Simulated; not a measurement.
# Levels of theory for the phonons of CuSiO3 (Pmma), part 2 of 4

Wanted: the same phonon run on CuSiO3 (Pmma) at several levels of theory.

DFT PBEsol, scalar-relativistic, plane waves, PAW; PAW set soft_1 (the session's first sound run).

So far. Step 4 (A magnetic order at the starting cell, 20 atoms): At this level the gap is 0.88 eV on the k-mesh of the self-consistent run, which can miss the band edges. The cell carries a net spin moment of 0.00 μB and an absolute one of 3.49 μB, so the moments cancel. Step 8 (The orders compared): The start carried on is the antiferromagnetic, q = (0.5, 0.5, 0.5) one.

## 9. Bringing the structure to rest

Harmonic phonons are second derivatives at a point where the forces vanish, and they are wanted at zero stress, so atoms and cell are relaxed first.

File input.yaml:

```yaml
crystal:
  lattice:
    - [0.0, -2.860253, -4.918236]
    - [0.0, -2.860253, 4.918236]
    - [-8.958139, -2.860253, 0.0]
  atoms:
    - { symbol: Si, position: [0.1860705, 0.0639295, 0.25] }
    - { symbol: Si, position: [0.6860705, 0.5639295, 0.25] }
    - { symbol: Si, position: [0.3139295, 0.4360705, 0.75] }
    - { symbol: Si, position: [0.8139295, 0.9360705, 0.75] }
    - { symbol: Cu, position: [0.5, 0.0, 0.5], spin: -0.68 }
    - { symbol: Cu, position: [0.0, 0.5, 0.5], spin: 0.68 }
    - { symbol: Cu, position: [0.25, 0.75, 0.0], spin: -0.68 }
    - { symbol: Cu, position: [0.75, 0.25, 0.0], spin: 0.68 }
    - { symbol: O, position: [0.2007985, 0.8964555, 0.402746] }
    - { symbol: O, position: [0.7007985, 0.3964555, 0.402746] }
    - { symbol: O, position: [0.2992015, 0.6035445, 0.597254] }
    - { symbol: O, position: [0.7992015, 0.1035445, 0.597254] }
    - { symbol: O, position: [0.3535445, 0.0492015, 0.097254] }
    - { symbol: O, position: [0.8535445, 0.5492015, 0.097254] }
    - { symbol: O, position: [0.1464555, 0.4507985, 0.902746] }
    - { symbol: O, position: [0.6464555, 0.9507985, 0.902746] }
    - { symbol: O, position: [0.152384, 0.097616, 0.75] }
    - { symbol: O, position: [0.652384, 0.597616, 0.75] }
    - { symbol: O, position: [0.847616, 0.902384, 0.25] }
    - { symbol: O, position: [0.347616, 0.402384, 0.25] }
kpoints:
  mp_grid: { grid: [6, 6, 6] }
hamiltonian:
  xc: pbesol
  pseudopotentials: { kind: paw, paw: { folder: soft_1 }, xc_functional: pbe }
scf:
  occupations: { method: gaussian, width: 0.02 }
output:
  forces: true
  stress: true
  eigenvalues: true
  populations: true
magnetization:
  spin_polarized: true
relax:
  adjacent_minimum: "off"
  f_tol: 0.005
  max_steps: 80
  cell: { stress_tol: 0.05 }
```

Launch:

```sh
$ dft run input.yaml --threads 16 --pin off --max-ram 61440MiB --backend cuda --events-out ev --progress --plain --runs-dir out
```

Numbers of over 12 decimals in the logs are rounded to 6 here.

What it wrote:

```text
[...]
Crystal: 20 atoms, lattice volume = 252.035 Å³
Basis set: ecut = 420 eV, 4973 PW (Γ), exchange–correlation on 80×80×128 points (8 copies of the dense FFT grid, shifted against one another)
Bands: 104, of which v1, the nominal top of the filled ones, is band 82 counted from 1 (81 counted from 0)
Symmetry: 4 space group operations
[...]
k-points: 46 of 216 (time reversal used)
[...]
Starting moments: Σ|m| = 2.72 μB on 4 of 20 sites
[...]
SCF iter   1: F=—  HF=-35582.749912 eV  |F-HF|=—  |Δ(HF+E_count)|=         —  Δρ=6.34e-2 (↑6.34e-2 ↓6.34e-2)  dr2=2.81e1  dr2_m=2.04e0  M=0.000 μB ∫|m|=1.498 μB  β_m=0.30  ethr=3.10e-3  ⟨swp⟩=6.4  Hψ=38892  notcnv=0  defer=385
[...]
SCF iter   2: F=—  HF=-35578.007114 eV  |F-HF|=—  |Δ(HF+E_count)|=    4.74e0  Δρ=2.88e-2 (↑2.88e-2 ↓2.88e-2)  dr2=5.99e0  dr2_m=2.88e-1  M=0.000 μB ∫|m|=2.628 μB  β_m=0.30  ethr=3.10e-3  ⟨swp⟩=2.5  Hψ=18926  notcnv=0  defer=1494
[...]
SCF iter   6: F=—  HF=-35577.632189 eV  |F-HF|=—  |Δ(HF+E_count)|=   4.11e-2  Δρ=3.40e-3 (↑3.40e-3 ↓3.39e-3)  dr2=8.28e-2  dr2_m=1.20e-3  M=0.000 μB ∫|m|=3.428 μB  β_m=0.30  ethr=8.71e-5  ⟨swp⟩=2.0  Hψ=8500  notcnv=0  defer=1546
[...]
spin-set hold released at iteration 6 (site moments contracting): the magnetisation degrees of freedom join the quasi-Newton model from the next iteration; the mixer history was flushed
[...]
SCF 1 converged in 16 iterations: F = -35577.737980 eV  dr2 = 5.89e-8
[...]
relax step   1: F+E_penalty+E_count = -35577.73797969 eV  Δ(F+E_penalty+E_count) = +0.000e0 eV  max|allowed force component| = 3.088e-1 eV/Å  Δτ_max = 0.0000 Å  P = -3.658 GPa  Ω = 252.035 Å³  (16 SCF iters, dr2 threshold 1.00e-7 eV, accepted)
[...]
relax step   3: F+E_penalty+E_count = -35577.87042742 eV  Δ(F+E_penalty+E_count) = -3.326e-2 eV  max|allowed force component| = 6.164e-2 eV/Å  Δτ_max = 0.0143 Å  P = +0.074 GPa  Ω = 239.987 Å³  energy of the carried Pulay correction = +3.025e-2 eV  (8 SCF iters, dr2 threshold 2.00e-6 eV, accepted)
[...]
relax step   5: F+E_penalty+E_count = -35577.86739072 eV  Δ(F+E_penalty+E_count) = +3.564e-4 eV  max|allowed force component| = 2.316e-2 eV/Å  Δτ_max = 0.0025 Å  P = -0.007 GPa  Ω = 241.565 Å³  energy of the carried Pulay correction = +2.621e-2 eV  (5 SCF iters, dr2 threshold 1.84e-7 eV, accepted)
[...]
relax step   7: F+E_penalty+E_count = -35577.86762774 eV  Δ(F+E_penalty+E_count) = -1.529e-4 eV  max|allowed force component| = 1.688e-3 eV/Å  Δτ_max = 0.0007 Å  P = -0.003 GPa  Ω = 241.496 Å³  energy of the carried Pulay correction = +2.639e-2 eV  (8 SCF iters, accepted)
[...]
relax step   9: F+E_penalty+E_count = -35577.84662598 eV  Δ(F+E_penalty+E_count) = +2.107e-2 eV  max|allowed force component| = 1.313e-3 eV/Å  Δτ_max = 0.0000 Å  P = -0.154 GPa  Ω = 241.471 Å³  stress off target by 1.74e-1 GPa  SCF on the basis re-selected at this cell (its energy is not comparable with the rows above)  (9 SCF iters)
[...]
relax step  11: F+E_penalty+E_count = -35577.85311013 eV  Δ(F+E_penalty+E_count) = +9.654e-4 eV  max|allowed force component| = 4.936e-3 eV/Å  Δτ_max = 0.0039 Å  P = -0.019 GPa  Ω = 239.395 Å³  energy of the carried Pulay correction = +5.354e-3 eV  (7 SCF iters, dr2 threshold 8.84e-8 eV, accepted)
[...]
relax step  13: F+E_penalty+E_count = -35577.84897084 eV  Δ(F+E_penalty+E_count) = -9.771e-4 eV  max|allowed force component| = 3.532e-3 eV/Å  Δτ_max = 0.0035 Å  P = -0.004 GPa  Ω = 239.038 Å³  energy of the carried Pulay correction = +9.382e-4 eV  (9 SCF iters, dr2 threshold 6.39e-9 eV, accepted)
[...]
--- Relaxed structure (11 steps of the walk, 11 accepted, 3 SCFs on fresh bases) ---
  F+E_penalty+E_count = -35577.84812163 eV   max|allowed force component| = 3.540e-3 eV/Å   (the final SCF, on the basis selected at the relaxed cell)
  cell:  # Å, volume = 239.0381 Å³
    - [0.0, -2.846639, -4.778464]
    - [0.0, -2.846639, 4.778464]
    - [-8.786509, -2.846639, 0.0]
  atoms:
    - { symbol: Si, position: [0.180972, 0.069028, 0.25] }
    - { symbol: Si, position: [0.680972, 0.569028, 0.25] }
    - { symbol: Si, position: [0.318929, 0.431071, 0.75] }
    - { symbol: Si, position: [0.818929, 0.931071, 0.75] }
    - { symbol: Cu, position: [0.499837, 6.153180857881857e-5, 0.500102] }
    - { symbol: Cu, position: [-0.000163168, 0.500062, 0.500102] }
    - { symbol: Cu, position: [0.249938, 0.750163, -0.000101587] }
    - { symbol: Cu, position: [0.749938, 0.250163, -0.000101607] }
    - { symbol: O, position: [0.198029, 0.897245, 0.404725] }
    - { symbol: O, position: [0.698029, 0.397245, 0.404725] }
    - { symbol: O, position: [0.302261, 0.602651, 0.595088] }
    - { symbol: O, position: [0.802261, 0.102651, 0.595088] }
    - { symbol: O, position: [0.352755, 0.051971, 0.095275] }
    - { symbol: O, position: [0.852755, 0.551971, 0.095275] }
    - { symbol: O, position: [0.147349, 0.447739, 0.904912] }
    - { symbol: O, position: [0.647349, 0.947739, 0.904912] }
    - { symbol: O, position: [0.159566, 0.090434, 0.75] }
    - { symbol: O, position: [0.659566, 0.590434, 0.75] }
    - { symbol: O, position: [0.840364, 0.909636, 0.250000] }
    - { symbol: O, position: [0.340364, 0.409636, 0.250000] }
--- Löwdin populations: 20 sites ---
  site symbol       q [e]    m [muB]
     0     Si      2.4036     0.0000
     1     Si      2.4036     0.0000
     2     Si      2.4036     0.0000
     3     Si      2.4036     0.0000
     4     Cu     17.8352    -0.5369
     5     Cu     17.8352     0.5369
     6     Cu     17.8352    -0.5369
     7     Cu     17.8352     0.5369
     8      O      6.8418     0.0000
     9      O      6.8418     0.0000
    10      O      6.8426     0.0000
    11      O      6.8426     0.0000
    12      O      6.8418     0.0000
    13      O      6.8418     0.0000
    14      O      6.8426     0.0000
    15      O      6.8426     0.0000
    16      O      6.7315    -0.0264
    17      O      6.7315     0.0264
    18      O      6.7317     0.0000
    19      O      6.7317     0.0000
  spilling = 0.008421 (of n_electrons = 164.000000)
```

Run time: 25 s. Hardware: 1 × NVIDIA GB200 with 16 threads of Arm Neoverse V2, shared host; peak memory 1.4 GiB.

Step by step:

| step | energy less that of the first step (eV) | largest force component (eV/Å) | pressure (GPa) | volume (Å³) |
| --- | --- | --- | --- | --- |
| 1 | 0.0000 | 0.3088 | -3.66 | 252.04 |
| 2 | -0.0992 | 0.1696 | -1.80 | 244.34 |
| 3 | -0.1324 | 0.0616 | 0.07 | 239.99 |
| 4 | -0.1298 | 0.0543 | 0.00 | 241.36 |
| 5 | -0.1294 | 0.0232 | -0.01 | 241.57 |
| 6 | -0.1295 | 0.0016 | 0.00 | 241.55 |
| 7 | -0.1296 | 0.0017 | 0.00 | 241.50 |
| 8 | -0.1297 | 0.0006 | 0.00 | 241.47 |
| 9 | -0.1086 | 0.0013 | -0.15 | 241.47 |
| 10 | -0.1161 | 0.0136 | 0.08 | 238.97 |
| 11 | -0.1151 | 0.0049 | -0.02 | 239.40 |
| 12 | -0.1100 | 0.0050 | -0.04 | 239.40 |
| 13 | -0.1110 | 0.0035 | 0.00 | 239.04 |
| 14 | -0.1101 | 0.0035 | -0.01 | 239.04 |

The log counts 3 steps on a newly chosen plane-wave basis, not all of them marked here; energy and pressure can jump at such steps.

The run keeps the 4 symmetry operations that it works with, so distortions that break them were not tested.

| cell as run | before | after | change |
| --- | --- | --- | --- |
| a (Å) | 5.689 | 5.562 | -2.2 % |
| b (Å) | 5.689 | 5.562 | -2.2 % |
| c (Å) | 9.404 | 9.236 | -1.8 % |
| α (°) | 81.20 | 80.92 | -0.3 % |
| β (°) | 81.20 | 80.92 | -0.3 % |
| γ (°) | 119.64 | 118.43 | -1.0 % |
| volume (Å³/atom) | 12.60 | 11.95 | -5.2 % |

The atoms that moved most (Å, as changes of fractional coordinates times the final cell):

| atom | dx | dy | dz | length |
| --- | --- | --- | --- | --- |
| O20 | 0.000 | 0.000 | 0.069 | 0.069 |
| O19 | 0.000 | 0.000 | 0.069 | 0.069 |
| O18 | 0.000 | 0.000 | -0.069 | 0.069 |
| O17 | 0.000 | 0.000 | -0.069 | 0.069 |
| Si1 | 0.000 | 0.000 | 0.049 | 0.049 |
| Si2 | 0.000 | 0.000 | 0.049 | 0.049 |
| Si3 | 0.000 | 0.000 | -0.048 | 0.048 |
| Si4 | 0.000 | 0.000 | -0.048 | 0.048 |

This step gave:

| Property | Result |
| --- | --- |
| absolute magnetization | 3.483 μB |
| pressure | -0.006060 GPa |
| gap on the k-mesh | 0.8767 eV |
| volume per atom | 11.95 Å³ |
| gap by spin | 0.8767, 0.8767 eV |
| direct gap on mesh | 0.9664 eV |

In this step the volume went from 12.60 to 11.95 Å³/atom.

## 10. Tight relaxation

Phonons need a cell at rest on their own settings, so the relaxation is repeated with tight tolerances on forces and stress on the k mesh and occupations of the first response run.

File input.yaml:

```yaml
crystal:
  lattice:
    - [0.0, -2.8466393308, -4.7784640196]
    - [0.0, -2.8466393308, 4.7784640196]
    - [-8.7865092991, -2.8466393308, 0.0]
  atoms:
    - { symbol: Si, position: [0.1809717423, 0.0690282577, 0.25] }
    - { symbol: Si, position: [0.6809717423, 0.5690282577, 0.25] }
    - { symbol: Si, position: [0.3189290383, 0.4310709763, 0.75] }
    - { symbol: Si, position: [0.8189290237, 0.9310709617, 0.75] }
    - { symbol: Cu, position: [0.4998368807, 6.15318e-05, 0.5001015875], spin: -0.68 }
    - { symbol: Cu, position: [-0.0001631684, 0.5000615611, 0.5001016073], spin: 0.68 }
    - { symbol: Cu, position: [0.2499384682, 0.7501631193, -0.0001015875], spin: -0.68 }
    - { symbol: Cu, position: [0.7499384389, 0.2501631684, -0.0001016073], spin: 0.68 }
    - { symbol: O, position: [0.1980294629, 0.8972450256, 0.4047254831] }
    - { symbol: O, position: [0.6980294913, 0.397245054, 0.4047254831] }
    - { symbol: O, position: [0.3022608083, 0.6026510309, 0.5950880937] }
    - { symbol: O, position: [0.8022608754, 0.1026510981, 0.5950880937] }
    - { symbol: O, position: [0.3527549744, 0.0519705371, 0.0952745169] }
    - { symbol: O, position: [0.852754946, 0.5519705087, 0.0952745169] }
    - { symbol: O, position: [0.1473489019, 0.4477391246, 0.9049119063] }
    - { symbol: O, position: [0.6473489691, 0.9477391917, 0.9049119063] }
    - { symbol: O, position: [0.1595656005, 0.0904343995, 0.75] }
    - { symbol: O, position: [0.6595656934, 0.5904343066, 0.75] }
    - { symbol: O, position: [0.8403640331, 0.9096359224, 0.2500000444] }
    - { symbol: O, position: [0.3403640776, 0.4096359669, 0.2499999556] }
kpoints:
  mp_grid: { grid: [8, 8, 8] }
hamiltonian:
  xc: pbesol
  pseudopotentials: { kind: paw, paw: { folder: soft_1 }, xc_functional: pbe }
scf:
  occupations: { method: gaussian, width: 0.02 }
output:
  forces: true
  stress: true
  eigenvalues: true
  populations: true
magnetization:
  spin_polarized: true
relax:
  adjacent_minimum: "off"
  f_tol: 0.001
  max_steps: 60
  cell: { stress_tol: 0.01 }
```

What it wrote:

```text
[...]
Crystal: 20 atoms, lattice volume = 239.038 Å³
Basis set: ecut = 420 eV, 4711 PW (Γ), exchange–correlation on 80×80×128 points (8 copies of the dense FFT grid, shifted against one another)
Bands: 104, of which v1, the nominal top of the filled ones, is band 82 counted from 1 (81 counted from 0)
Symmetry: 4 space group operations
[...]
k-points: 95 of 512 (time reversal used)
[...]
Starting moments: Σ|m| = 2.72 μB on 4 of 20 sites
[...]
- { symbol: O, position: [0.340281, 0.409719, 0.250000] }
--- Löwdin populations: 20 sites ---
  site symbol       q [e]    m [muB]
     0     Si      2.4037     0.0000
     1     Si      2.4037     0.0000
     2     Si      2.4036     0.0000
     3     Si      2.4036     0.0000
     4     Cu     17.8352    -0.5369
     5     Cu     17.8352     0.5369
     6     Cu     17.8352    -0.5369
     7     Cu     17.8352     0.5369
[...]
16      O      6.7315    -0.0264
    17      O      6.7315     0.0264
    18      O      6.7317    -0.0000
    19      O      6.7317    -0.0000
  spilling = 0.008421 (of n_electrons = 164.000000)
[key lines of the parts left out:]
SCF converged after 8 iterations
```

Wall time 18 s (1 × NVIDIA GB200 with 16 threads); peak memory 1.5 GiB.

Little changed from the start: no atom moved by 0.005 Å and no cell edge by 0.1 %.

Numbers from this step:

```yaml
pressure: 4.12e-4 GPa
gap_on_the_k_mesh: 0.8753 eV
gap_by_spin: 0.8753, 0.8753 eV
direct_gap_on_mesh: 0.9608 eV
```

The largest force component left is 0.95 meV/Å and the pressure is 0.000 GPa, within the tolerances set. The cell now holds 11.95 Å³/atom.

[end of part 2 of 4]

[Logs are printed without paths, hosts, clocks, repeated set-up lines and the standing remarks that a program may print on its own settings, such as how far it seeks lower states.]

[Hosts, paths, dates, database ids (printed as entryN), source tags and the programs' standing remarks are cut or masked in the printed files.]
